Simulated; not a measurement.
# Collinear magnetic orders of hypothetical GdB2Ru

Wanted: the moments of hypothetical GdB2Ru and the energy of each order that was tried.

Calculated with an electronic-structure code; PBE with U = 6 eV on Gd f; plane-wave spin-polarised DFT, collinear, default PAW files, relaxation of atoms and cell.

### Step 1. Starting point

Symmetry: Amm2, No. 38, orthorhombic system. The conventional cell has a = 3.782 Å, b = 4.659 Å, c = 6.126 Å, α = 90.00°, β = 90.00°, γ = 90.00°. Gd has 8 B at 2.71 to 2.79 Å nearest. Nearest to Ru lie 4 B at 1.99 to 2.03 Å. B has 1 B at 1.44 Å and 2 Ru at 1.99 to 2.03 Å and 4 Gd at 2.71 to 2.79 Å nearest. invented: GdFeC2 (Amm2) with Ru for Fe, B for C. Farther neighbours are not listed.

### Step 2. A first, coarse relaxation

Cell and atoms are relaxed together, until forces and stress fall under their thresholds.

input.yaml

```yaml
crystal:
  lattice:
    - [3.782455, 0.0, 0.0]
    - [0.0, 2.329661, 3.062929]
    - [0.0, -2.329661, 3.062929]
  atoms:
    - { symbol: Gd, position: [0.0, 0.9937042, 0.9937042], spin: 7.0 }
    - { symbol: Ru, position: [0.5, 0.39068256, 0.39068256] }
    - { symbol: B, position: [0.5, 0.546202, 0.85440875] }
    - { symbol: B, position: [0.5, 0.85440875, 0.546202] }
magnetization:
  spin_polarized: true
kpoints:
  mp_grid: { grid: [6, 6, 6] }
hamiltonian:
  xc: pbe
  hubbard:
    sites: [{ species: Gd, l: f, u_eff: 6.0 }]
    projectors: ortho-atomic
scf:
  occupations: { method: fermi_dirac, width: 0.1 }
  lower_state_search: "off"
relax:
  adjacent_minimum: "off"
  f_tol: 0.05
  max_steps: 40
  cell: { stress_tol: 0.5 }
```

Command:

```bash
$ dft run input.yaml --threads 2 --pin off --max-ram 5120MiB --backend cpu --events-out ev --progress --plain --runs-dir out
```

Numbers of over 12 decimals in the logs are rounded to 6 here.

The log of the run:

```text
Engine: dft, aarch64-unknown-linux-gnu
Pseudopotentials: kind: paw
Pseudopotential: Gd, paw, valence charge 18, recommended cutoff 420 eV (normal), Gd.paw
Pseudopotential: Ru, paw, valence charge 16, recommended cutoff 420 eV (normal), Ru.paw
Pseudopotential: B, paw, valence charge 3, recommended cutoff 420 eV (normal), B.paw
Functional definition: PBE
  parameter kappa = 0.804
  parameter beta = 0.066725
  exchange = pbe_x(kappa = kappa, mu = beta*pi^2/3)
  correlation = pbe_c(beta = beta)
Crystal: 4 atoms, lattice volume = 53.980 Å³
Basis set: ecut = 420 eV, 1037 PW (Γ), exchange–correlation on 54×54×54 points (8 copies of the dense FFT grid, shifted against one another)
Bands: 29, of which v1, the nominal top of the filled ones, is band 20 counted from 1 (19 counted from 0)
Symmetry: 4 space group operations
Space group: Amm2 (ITA 38), of the structure as read, at distance tolerance 3.8e-5 Å
Magnetic group: BNS 38.187 (UNI 285), of the structure as read, at distance tolerance 3.8e-5 Å
k-points: 52 of 216 (time reversal used)
Non-local potential: Gd, projectors of the file, l = 0: 3, l = 1: 2, l = 2: 2, l = 3: 3
Non-local potential: Ru, projectors of the file, l = 0: 3, l = 1: 2, l = 2: 2, l = 3: 1
Non-local potential: B, projectors of the file, l = 0: 2, l = 1: 2, l = 2: 1
PAW form: soft (Blöchl's): semilocal exchange-correlation on the pseudo side does not see the compensation charge
PAW one-centre angular grid: Gd, 590 points (default); XC on 64 Gauss nodes
PAW one-centre angular grid: Ru, 590 points (default); XC on 64 Gauss nodes
PAW one-centre angular grid: B, 110 points (default); XC on 64 Gauss nodes
Initial density: superposition of atomic densities (chi_scale 0.1, normalization cell, long waves kept (reshape's long-wave potential 0.00 eV rms))
Starting moments: Σ|m| = 7 μB on 1 of 4 sites
Initial wavefunctions: pseudopotential atomic-orbital guess
Functional: x = pbe(κ = 0.804, μ = 0.219515), c = pbe(β = 0.066725)
SCF iter   1: F=—  HF=-15527.859415 eV  |F-HF|=—  |Δ(HF+E_count)|=         —  Δρ=2.57e-1 (↑2.14e-1 ↓2.57e-1)  dr2=4.54e1  dr2_m=2.13e1  M=7.391 μB ∫|m|=7.549 μB  β_m=1.00  ethr=3.10e-3  ⟨swp⟩=5.8  Hψ=11594  notcnv=0
preconditioner: auto → Kerker (q_TF=auto, 2.595 Å⁻¹)  [metal: Δε(μ)=0.012 eV  Ē_g=11.452 eV  σ=0.100 eV  W_gap=0.03  n_scr=16 (ndim 8)  ℏωp=27.7 eV  f_vac=0.000  D(μ)=2.06/eV (n_scr^D=16)]
spin=Collinear: Kerker preconditioning applied to the charge; magnetization (m = ρ↑ − ρ↓) channel mixes plain (no charge-response kernel on spin).
SCF iter   2: F=—  HF=-15517.130236 eV  |F-HF|=—  |Δ(HF+E_count)|=    1.07e1  Δρ=5.29e-2 (↑4.36e-2 ↓5.29e-2)  dr2=6.82e0  dr2_m=1.37e-1  M=7.180 μB ∫|m|=7.308 μB  β_m=0.30  ethr=3.10e-3  ⟨swp⟩=3.0  Hψ=7529  notcnv=0  defer=90
SCF iter   3: F=—  HF=-15519.766102 eV  |F-HF|=—  |Δ(HF+E_count)|=    2.64e0  Δρ=2.55e-2 (↑2.14e-2 ↓2.55e-2)  dr2=1.30e0  dr2_m=6.80e-2  M=7.233 μB ∫|m|=7.288 μB  β_m=0.30  ethr=3.10e-3  ⟨swp⟩=2.3  Hψ=6179  notcnv=0  defer=95
SCF iter   4: F=—  HF=-15521.429341 eV  |F-HF|=—  |Δ(HF+E_count)|=    1.66e0  Δρ=2.45e-2 (↑2.29e-2 ↓2.45e-2)  dr2=1.61e0  dr2_m=2.90e-2  M=7.204 μB ∫|m|=7.294 μB  β_m=1.00  ethr=3.10e-3  ⟨swp⟩=2.7  Hψ=6438  notcnv=0  defer=94
SCF iter   5: F=—  HF=-15521.852476 eV  |F-HF|=—  |Δ(HF+E_count)|=   4.23e-1  Δρ=3.77e-3 (↑3.77e-3 ↓3.62e-3)  dr2=2.99e-2  dr2_m=1.88e-4  M=7.201 μB ∫|m|=7.259 μB  β_m=0.30  ethr=3.10e-3  ⟨swp⟩=2.4  Hψ=5077  notcnv=0  defer=91
SCF iter   6: F=—  HF=-15522.264169 eV  |F-HF|=—  |Δ(HF+E_count)|=   4.12e-1  Δρ=3.59e-3 (↑3.59e-3 ↓3.56e-3)  dr2=3.37e-2  dr2_m=3.67e-4  M=7.196 μB ∫|m|=7.254 μB  β_m=0.30  ethr=7.48e-5  ⟨swp⟩=2.5  Hψ=5920  notcnv=0  defer=91
[...]
SCF iter  15: F=-15522.655899 eV  HF=-15522.655900 eV  |F-HF|=1.13e-10  |Δ(HF+E_count)|=  4.93e-10  Δρ=2.33e-6 (↑1.41e-6 ↓2.33e-6)  dr2=3.61e-9  dr2_m=1.26e-9  M=7.191 μB ∫|m|=7.241 μB  ethr=2.50e-10  ⟨swp⟩=4.2  Hψ=9641  notcnv=0
SCF 1 converged in 15 iterations: F = -15522.655899 eV  dr2 = 3.61e-9
[...]
relax step   1: F+E_penalty+E_count = -15522.65589950 eV  Δ(F+E_penalty+E_count) = +0.000e0 eV  max|allowed force component| = 5.734e0 eV/Å  Δτ_max = 0.0000 Å  P = +26.837 GPa  Ω = 53.980 Å³  (15 SCF iters, dr2 threshold 1.00e-7 eV, accepted)
[...]
relax step   2: F+E_penalty+E_count = -15523.42712274 eV  Δ(F+E_penalty+E_count) = -7.712e-1 eV  max|allowed force component| = 2.823e0 eV/Å  Δτ_max = 0.0455 Å  P = +3.916 GPa  Ω = 60.489 Å³  energy of the carried Pulay correction = -4.881e-3 eV  (9 SCF iters, dr2 threshold 4.00e-7 eV, accepted)
[...]
relax step   4: F+E_penalty+E_count = -15523.62444560 eV  Δ(F+E_penalty+E_count) = -3.750e-2 eV  max|allowed force component| = 1.112e-1 eV/Å  Δτ_max = 0.0367 Å  P = +0.479 GPa  Ω = 60.320 Å³  energy of the carried Pulay correction = -4.762e-3 eV  (8 SCF iters, dr2 threshold 4.00e-7 eV, accepted)
[...]
relax step   6: F+E_penalty+E_count = -15523.63620113 eV  Δ(F+E_penalty+E_count) = -8.689e-3 eV  max|allowed force component| = 2.172e-2 eV/Å  Δτ_max = 0.0000 Å  P = +0.309 GPa  Ω = 60.772 Å³  stress off target by 4.05e-1 GPa  SCF on the basis re-selected at this cell (its energy is not comparable with the rows above)  (6 SCF iters)
basis re-selected at this cell: Δ(F+E_penalty+E_count) = -8.689e-3 eV, ΔP = +0.190 GPa vs the last step (what re-selecting the basis moved, of the pressure what is left beyond the Pulay correction that the steps carried, after the strain that the cell walked since its last selection, with what the two solves' SCF thresholds leave and, on support functions, any second-order correction that the steps lacked; it is no m [...]
SCF converged after 6 iterations
Magnetization: 7.1678 μB (23.5839 up, 16.4161 down)
Absolute magnetization: 7.2424 μB (∫|ρ↑−ρ↓|, with the PAW one-centre terms)
Spin contamination: 0.0804 ħ² per cell (⟨S²⟩ above its minimum at these occupations)
Per-site moments (μB) at R_I (Å): [(7.017062, 1.152639), (-0.00579541, 0.834009), (-0.00499513, 0.702933), (-0.00499513, 0.702933)]
Free energy (F): -15523.636201 eV
Harris-Foulkes:  -15523.636201 eV  (|F-HF|=1.92e-9)
Internal energy: -15523.552480 eV  (E = F + TS)
E sigma→0 (E₀):  -15523.594341 eV
Entropy (-TS):   -0.083721 eV (-20.930 meV/atom)
Fermi energy:    13.547906 eV
--- Per-component energies (eV) ---
  E_band       = -181.661374
  E_kinetic    = 1012.637356
  E_local      = -3871.069478  (includes V_loc(G=0)·N_el)
  E_nonlocal   = 651.757357
  E_hartree    = 1471.356090
  E_xc         = -488.486025
  E_vxc        = -568.795440  (∫ρ·V_xc dr)
  E_hubbard    = 0.113367  (on-site DFT+U / exact-exchange correction)
  E_vhub       = -20.837657  (the Hubbard potential's part of the band-sum identity)
  E_paw        = -10064.992065  (= ΣΔE_a)
  E_vpaw       = -328.065796  (= ΣTr[D̂ρ^β])
  E_aug_tail   = -0.000171  (compensation charges beyond the density's cutoff)
  E_ewald      = -4234.868912
  E_smearing   = -0.083721  (= −TS)
  E_closure    = -0.000000  (closes the sum)
  Σ components = -15523.636201   (vs F -15523.636201, Δ=0.00e0)
--- Forces (eV/Å), atoms counted from 1 ---
  atom   1  Gd     0.00000000     0.00000000    -0.00731137
  atom   2  Ru     0.00000000     0.00000000    -0.02171899
  atom   3  B      0.00000000    -0.00674420     0.01451788
  atom   4  B      0.00000000     0.00674420     0.01451788
  max |Σ_I F_I| component: 5.40e-6 eV/Å
--- Stress (GPa, compression-positive) ---
        0.157051       0.000000       0.000000
        0.000000       0.405284       0.000000
        0.000000       0.000000       0.364236
  P = ⅓ Tr σ = 0.3089 GPa (3.089 kbar)
Occupation matrices written to <dir>
--- Relaxed structure (5 steps of the walk, 5 accepted, 1 SCFs on fresh bases) ---
  F+E_penalty+E_count = -15523.63620113 eV   max|allowed force component| = 2.172e-2 eV/Å   (the final SCF, on the basis selected at the relaxed cell)
  cell:  # Å, volume = 60.7716 Å³
    - [3.893323, 0.0, 0.0]
    - [0.0, 2.464869, 3.166334]
    - [0.0, -2.464869, 3.166334]
  atoms:
    - { symbol: Gd, position: [0, 0.988016, 0.988016] }
    - { symbol: Ru, position: [0.5, 0.394018, 0.394018] }
    - { symbol: B, position: [0.5, 0.528645, 0.874318] }
    - { symbol: B, position: [0.5, 0.874318, 0.528645] }
```

It took 68 s on 2 threads of Arm Neoverse V1, shared host; peak memory 0.55 GiB.

Step by step:

| step | energy less that of the first step (eV) | largest force component (eV/Å) | pressure (GPa) | volume (Å³) |
| --- | --- | --- | --- | --- |
| 1 | 0.0000 | 5.7343 | 26.84 | 53.98 |
| 2 | -0.7712 | 2.8232 | 3.92 | 60.49 |
| 3 | -0.9310 | 1.0969 | 0.46 | 60.71 |
| 4 | -0.9685 | 0.1112 | 0.48 | 60.32 |
| 5 | -0.9716 | 0.0220 | 0.12 | 60.77 |
| 6* | -0.9803 | 0.0217 | 0.31 | 60.77 |

Relaxation steps marked * repeat the geometry before them on a plane-wave basis chosen anew for their cell, so energy and pressure can jump there.

The run keeps the 4 symmetry operations that it works with, so distortions that break them were not tested.

| conventional cell, symmetrised | before | after | change |
| --- | --- | --- | --- |
| a (Å) | 3.782 | 3.893 | +2.9 % |
| b (Å) | 4.659 | 4.930 | +5.8 % |
| c (Å) | 6.126 | 6.333 | +3.4 % |
| volume (Å³/atom) | 13.50 | 15.19 | +12.6 % |

The atoms that moved most (Å, as changes of fractional coordinates times the final cell):

| atom | dx | dy | dz | length |
| --- | --- | --- | --- | --- |
| B4 | 0.000 | 0.092 | 0.007 | 0.093 |
| B3 | 0.000 | -0.092 | 0.007 | 0.093 |
| Gd1 | 0.000 | 0.000 | -0.036 | 0.036 |
| Ru2 | 0.000 | 0.000 | 0.021 | 0.021 |

Final coordinates:

```cif
data_structure
_symmetry_space_group_name_H-M 'P 1'
_symmetry_Int_Tables_number 1
_cell_length_a 3.8933
_cell_length_b 4.0126
_cell_length_c 4.0126
_cell_angle_alpha 75.799
_cell_angle_beta 90.000
_cell_angle_gamma 90.000
_cell_volume 60.77
loop_
_atom_site_label
_atom_site_type_symbol
_atom_site_fract_x
_atom_site_fract_y
_atom_site_fract_z
_atom_site_occupancy
Gd1 Gd 0.00000 0.98802 0.98802 1
Ru2 Ru 0.50000 0.39402 0.39402 1
B3 B 0.50000 0.52864 0.87432 1
B4 B 0.50000 0.87432 0.52864 1
```

The relaxation ends with a largest force component of 0.022 eV/Å and a pressure of 0.31 GPa.

### Step 3. Relaxation

This relaxation starts from the cell in which the run before ended, with a plane-wave basis chosen for that cell.

input.yaml, the sections that differ from step 2:

```yaml
crystal:
  lattice:
    - [3.89332288, 0.0, 0.0]
    - [0.0, 2.46486885, 3.16633358]
    - [0.0, -2.46486885, 3.16633358]
  atoms:
    - { symbol: Gd, position: [0.0, 0.98801629, 0.98801629], spin: 7.0 }
    - { symbol: Ru, position: [0.5, 0.39401799, 0.39401799] }
    - { symbol: B, position: [0.5, 0.5286449, 0.87431833] }
    - { symbol: B, position: [0.5, 0.87431833, 0.5286449] }
kpoints:
  mp_grid: { grid: [10, 10, 10] }
relax:
  adjacent_minimum: "off"
  f_tol: 0.01
  max_steps: 60
  cell: {}
# magnetization, hamiltonian, scf: as in step 2
```

The log of the run:

```text
[...]
Crystal: 4 atoms, lattice volume = 60.772 Å³
Basis set: ecut = 420 eV, 1203 PW (Γ), exchange–correlation on 54×54×54 points (8 copies of the dense FFT grid, shifted against one another)
Bands: 29, of which v1, the nominal top of the filled ones, is band 20 counted from 1 (19 counted from 0)
Symmetry: 4 space group operations
[...]
k-points: 186 of 1000 (time reversal used)
[...]
Starting moments: Σ|m| = 7 μB on 1 of 4 sites
[...]
SCF iter   1: F=—  HF=-15527.508304 eV  |F-HF|=—  |Δ(HF+E_count)|=         —  Δρ=2.41e-1 (↑2.03e-1 ↓2.41e-1)  dr2=4.43e1  dr2_m=2.15e1  M=7.349 μB ∫|m|=7.589 μB  β_m=1.00  ethr=3.10e-3  ⟨swp⟩=5.9  Hψ=40937  notcnv=0
[...]
SCF iter  16: F=-15523.640067 eV  HF=-15523.640067 eV  |F-HF|=1.11e-9  |Δ(HF+E_count)|=   5.88e-8  Δρ=3.96e-6 (↑3.13e-6 ↓3.96e-6)  dr2=2.12e-9  dr2_m=6.68e-9  M=7.186 μB ∫|m|=7.243 μB  ethr=2.50e-10  ⟨swp⟩=4.2  Hψ=34836  notcnv=0
SCF 1 converged in 16 iterations: F = -15523.640067 eV  dr2 = 2.12e-9
[...]
relax step   1: F+E_penalty+E_count = -15523.64006670 eV  Δ(F+E_penalty+E_count) = +0.000e0 eV  max|allowed force component| = 2.422e-2 eV/Å  Δτ_max = 0.0000 Å  P = +0.316 GPa  Ω = 60.772 Å³  (16 SCF iters, dr2 threshold 1.00e-7 eV, accepted)
[...]
relax step   2: F+E_penalty+E_count = -15523.63981179 eV  Δ(F+E_penalty+E_count) = +2.549e-4 eV  max|allowed force component| = 3.965e-2 eV/Å  Δτ_max = 0.0099 Å  P = -0.277 GPa  Ω = 61.056 Å³  energy of the carried Pulay correction = -1.965e-4 eV  (7 SCF iters, dr2 threshold 4.00e-7 eV, rejected (line search))
[...]
relax step   4: F+E_penalty+E_count = -15523.64018185 eV  Δ(F+E_penalty+E_count) = +5.388e-5 eV  max|allowed force component| = 5.106e-2 eV/Å  Δτ_max = 0.0013 Å  P = +0.087 GPa  Ω = 60.879 Å³  energy of the carried Pulay correction = -7.426e-5 eV  (6 SCF iters, dr2 threshold 2.39e-8 eV, rejected (line search))
[...]
relax step   6: F+E_penalty+E_count = -15523.64034164 eV  Δ(F+E_penalty+E_count) = -9.387e-5 eV  max|allowed force component| = 6.411e-3 eV/Å  Δτ_max = 0.0000 Å  P = -0.004 GPa  Ω = 60.912 Å³  stress off target by 6.00e-3 GPa  SCF on the basis re-selected at this cell (its energy is not comparable with the rows above)  (6 SCF iters)
[...]
SCF converged after 6 iterations
Magnetization: 7.1799 μB (23.5900 up, 16.4100 down)
Absolute magnetization: 7.2438 μB (∫|ρ↑−ρ↓|, with the PAW one-centre terms)
[...]
Per-site moments (μB) at R_I (Å): [(7.018465, 1.153375), (-0.00374263, 0.834233), (-0.00354799, 0.704045), (-0.00354799, 0.704045)]
Free energy (F): -15523.640342 eV
[...]
Internal energy: -15523.554581 eV  (E = F + TS)
E sigma→0 (E₀):  -15523.597461 eV
Entropy (-TS):   -0.085761 eV (-21.440 meV/atom)
Fermi energy:    13.503508 eV
[...]
--- Forces (eV/Å), atoms counted from 1 ---
  atom   1  Gd    -0.00000000     0.00000000     0.00303244
  atom   2  Ru     0.00000000     0.00000000     0.00641162
  atom   3  B      0.00000000    -0.00532462    -0.00472159
  atom   4  B     -0.00000000     0.00532462    -0.00472159
  max |Σ_I F_I| component: 8.84e-7 eV/Å
--- Stress (GPa, compression-positive) ---
       -0.006000       0.000000       0.000000
        0.000000      -0.003488      -0.000000
        0.000000      -0.000000      -0.001436
  P = ⅓ Tr σ = -0.0036 GPa (-0.036 kbar)
Occupation matrices written to <dir>
--- Relaxed structure (5 steps of the walk, 3 accepted, 1 SCFs on fresh bases) ---
[...]
cell:  # Å, volume = 60.9120 Å³
    - [3.898101, 1.6606721021559784e-19, -6.652683004566261e-19]
    - [-4.35907197601478e-19, 2.462975, 3.172194]
    - [-6.461820225175297e-19, -2.462975, 3.172194]
  atoms:
    - { symbol: Gd, position: [0, 0.987451, 0.987451] }
    - { symbol: Ru, position: [0.500000, 0.394513, 0.394513] }
    - { symbol: B, position: [0.500000, 0.528273, 0.874760] }
    - { symbol: B, position: [0.500000, 0.874760, 0.528273] }
```

Run time: 4.2 min. Hardware: 2 threads; peak memory 1.1 GiB.

Relaxation path:

| step | energy less that of the first step (eV) | largest force component (eV/Å) | pressure (GPa) | volume (Å³) |
| --- | --- | --- | --- | --- |
| 1 | 0.0000 | 0.0242 | 0.32 | 60.77 |
| 2 | 0.0003 | 0.0397 | -0.28 | 61.06 |
| 3 | -0.0002 | 0.0196 | 0.05 | 60.89 |
| 4 | -0.0001 | 0.0511 | 0.09 | 60.88 |
| 5 | -0.0002 | 0.0064 | 0.00 | 60.91 |
| 6* | -0.0003 | 0.0064 | 0.00 | 60.91 |

Relaxation steps marked * repeat the geometry before them on a plane-wave basis chosen anew for their cell, so energy and pressure can jump there. Relaxation steps 2, 4 were tried and not accepted.

The run keeps the 4 symmetry operations that it works with, so distortions that break them were not tested.

| conventional cell, symmetrised | before | after | change |
| --- | --- | --- | --- |
| a (Å) | 3.893 | 3.898 | +0.1 % |
| b (Å) | 4.930 | 4.926 | -0.1 % |
| c (Å) | 6.333 | 6.344 | +0.2 % |
| volume (Å³/atom) | 15.19 | 15.23 | +0.2 % |

The relaxed structure:

```cif
data_structure
_symmetry_space_group_name_H-M 'P 1'
_symmetry_Int_Tables_number 1
_cell_length_a 3.8981
_cell_length_b 4.0161
_cell_length_c 4.0161
_cell_angle_alpha 75.653
_cell_angle_beta 90.000
_cell_angle_gamma 90.000
_cell_volume 60.91
loop_
_atom_site_label
_atom_site_type_symbol
_atom_site_fract_x
_atom_site_fract_y
_atom_site_fract_z
_atom_site_occupancy
Gd1 Gd 0.00000 0.98745 0.98745 1
Ru2 Ru 0.50000 0.39451 0.39451 1
B3 B 0.50000 0.52827 0.87476 1
B4 B 0.50000 0.87476 0.52827 1
```

The cell grew by 0.2 % in volume.

### Step 4. Start 1: ferro +

The density is converged from the given moments; the state reached depends on that start.

All moments start parallel, the simplest order.

input.yaml, the sections that differ from step 3:

```yaml
crystal:
  lattice:
    - [3.89810123, 0.0, 0.0]
    - [0.0, 2.46297486, 3.17219407]
    - [0.0, -2.46297486, 3.17219407]
  atoms:
    - { symbol: Gd, position: [0.0, 0.98745144, 0.98745144], spin: 7.0 }
    - { symbol: Ru, position: [0.5, 0.39451281, 0.39451281] }
    - { symbol: B, position: [0.5, 0.5282732, 0.87476005] }
    - { symbol: B, position: [0.5, 0.87476005, 0.5282732] }
scf:
  occupations: { method: fermi_dirac, width: 0.1 }
checkpoint:
  write: ground.run
  compress: false
  write_wavefunctions: false
  write_every: 100000
# magnetization, kpoints, hamiltonian: as in step 3
# relax: removed
```

The log of the run:

```text
[...]
Crystal: 4 atoms, lattice volume = 60.912 Å³
Basis set: ecut = 420 eV, 1203 PW (Γ)
Bands: 29, of which v1, the nominal top of the filled ones, is band 20 counted from 1 (19 counted from 0)
Symmetry: 4 space group operations
[...]
k-points: 186 of 1000 (time reversal used)
[...]
Starting moments: Σ|m| = 7 μB on 1 of 4 sites
[...]
SCF iter   1: F=—  HF=-15529.665594 eV  |F-HF|=—  |Δ(HF+E_count)|=         —  Δρ=1.10e-1 (↑1.05e-1 ↓1.10e-1)  dr2=4.54e1  dr2_m=2.74e-1  M=7.020 μB ∫|m|=7.150 μB  β_m=0.30  ethr=3.10e-3  ⟨swp⟩=5.9  Hψ=40497  notcnv=0
[...]
SCF iter  12: F=-15523.640356 eV  HF=-15523.640356 eV  |F-HF|=5.59e-9  |Δ(HF+E_count)|=   1.10e-8  Δρ=3.31e-6 (↑1.62e-6 ↓3.31e-6)  dr2=1.17e-8  dr2_m=1.29e-9  M=7.180 μB ∫|m|=7.242 μB  ethr=8.41e-11  ⟨swp⟩=1.6  Hψ=30322  notcnv=0
SCF 1 converged in 12 iterations: F = -15523.640356 eV  dr2 = 1.17e-8
[...]
SCF converged after 12 iterations
Magnetization: 7.1800 μB (23.5900 up, 16.4100 down)
Absolute magnetization: 7.2439 μB (∫|ρ↑−ρ↓|, with the PAW one-centre terms)
[...]
Per-site moments (μB) at R_I (Å): [(7.018468, 1.153375), (-0.0036827, 0.834233), (-0.00354781, 0.704045), (-0.00354781, 0.704045)]
Free energy (F): -15523.640356 eV
[...]
Internal energy: -15523.554598 eV  (E = F + TS)
E sigma→0 (E₀):  -15523.597477 eV
Entropy (-TS):   -0.085758 eV (-21.439 meV/atom)
Fermi energy:    13.503493 eV
[...]
Occupation matrices written to <dir>
```

Elapsed: 53 s, on 2 threads; peak memory 0.97 GiB; 1.7 min of CPU time.

Reading the cycles: dr2 is the Hartree energy of the density residual (eV), the measure of convergence; HF is the Harris–Foulkes estimate of the energy, which meets the free energy F at convergence.

Site moment by atom:

| atom | site moment (μB) |
| --- | --- |
| Gd1 | 7.02 |
| Ru2 | 0.00 |
| B3 | 0.00 |
| B4 | 0.00 |

The run ends ferromagnetic, with moments up to 7.02 μB.

(Part 1 of 2 ends here.)

[Logs and program files are shortened in this print: banners, set-up blocks, solver, clock and traceback lines can be left out without a mark of their own.]

[Logs are printed without paths, hosts, clocks, repeated set-up lines and the standing remarks that a program may print on its own settings, such as how far it seeks lower states.]

[Hosts, paths, dates, database ids (printed as entryN), source tags and the programs' standing remarks are cut or masked in the printed files.]

[Where a cell is said to come from a database of computed structures, the database is the Materials Project.]
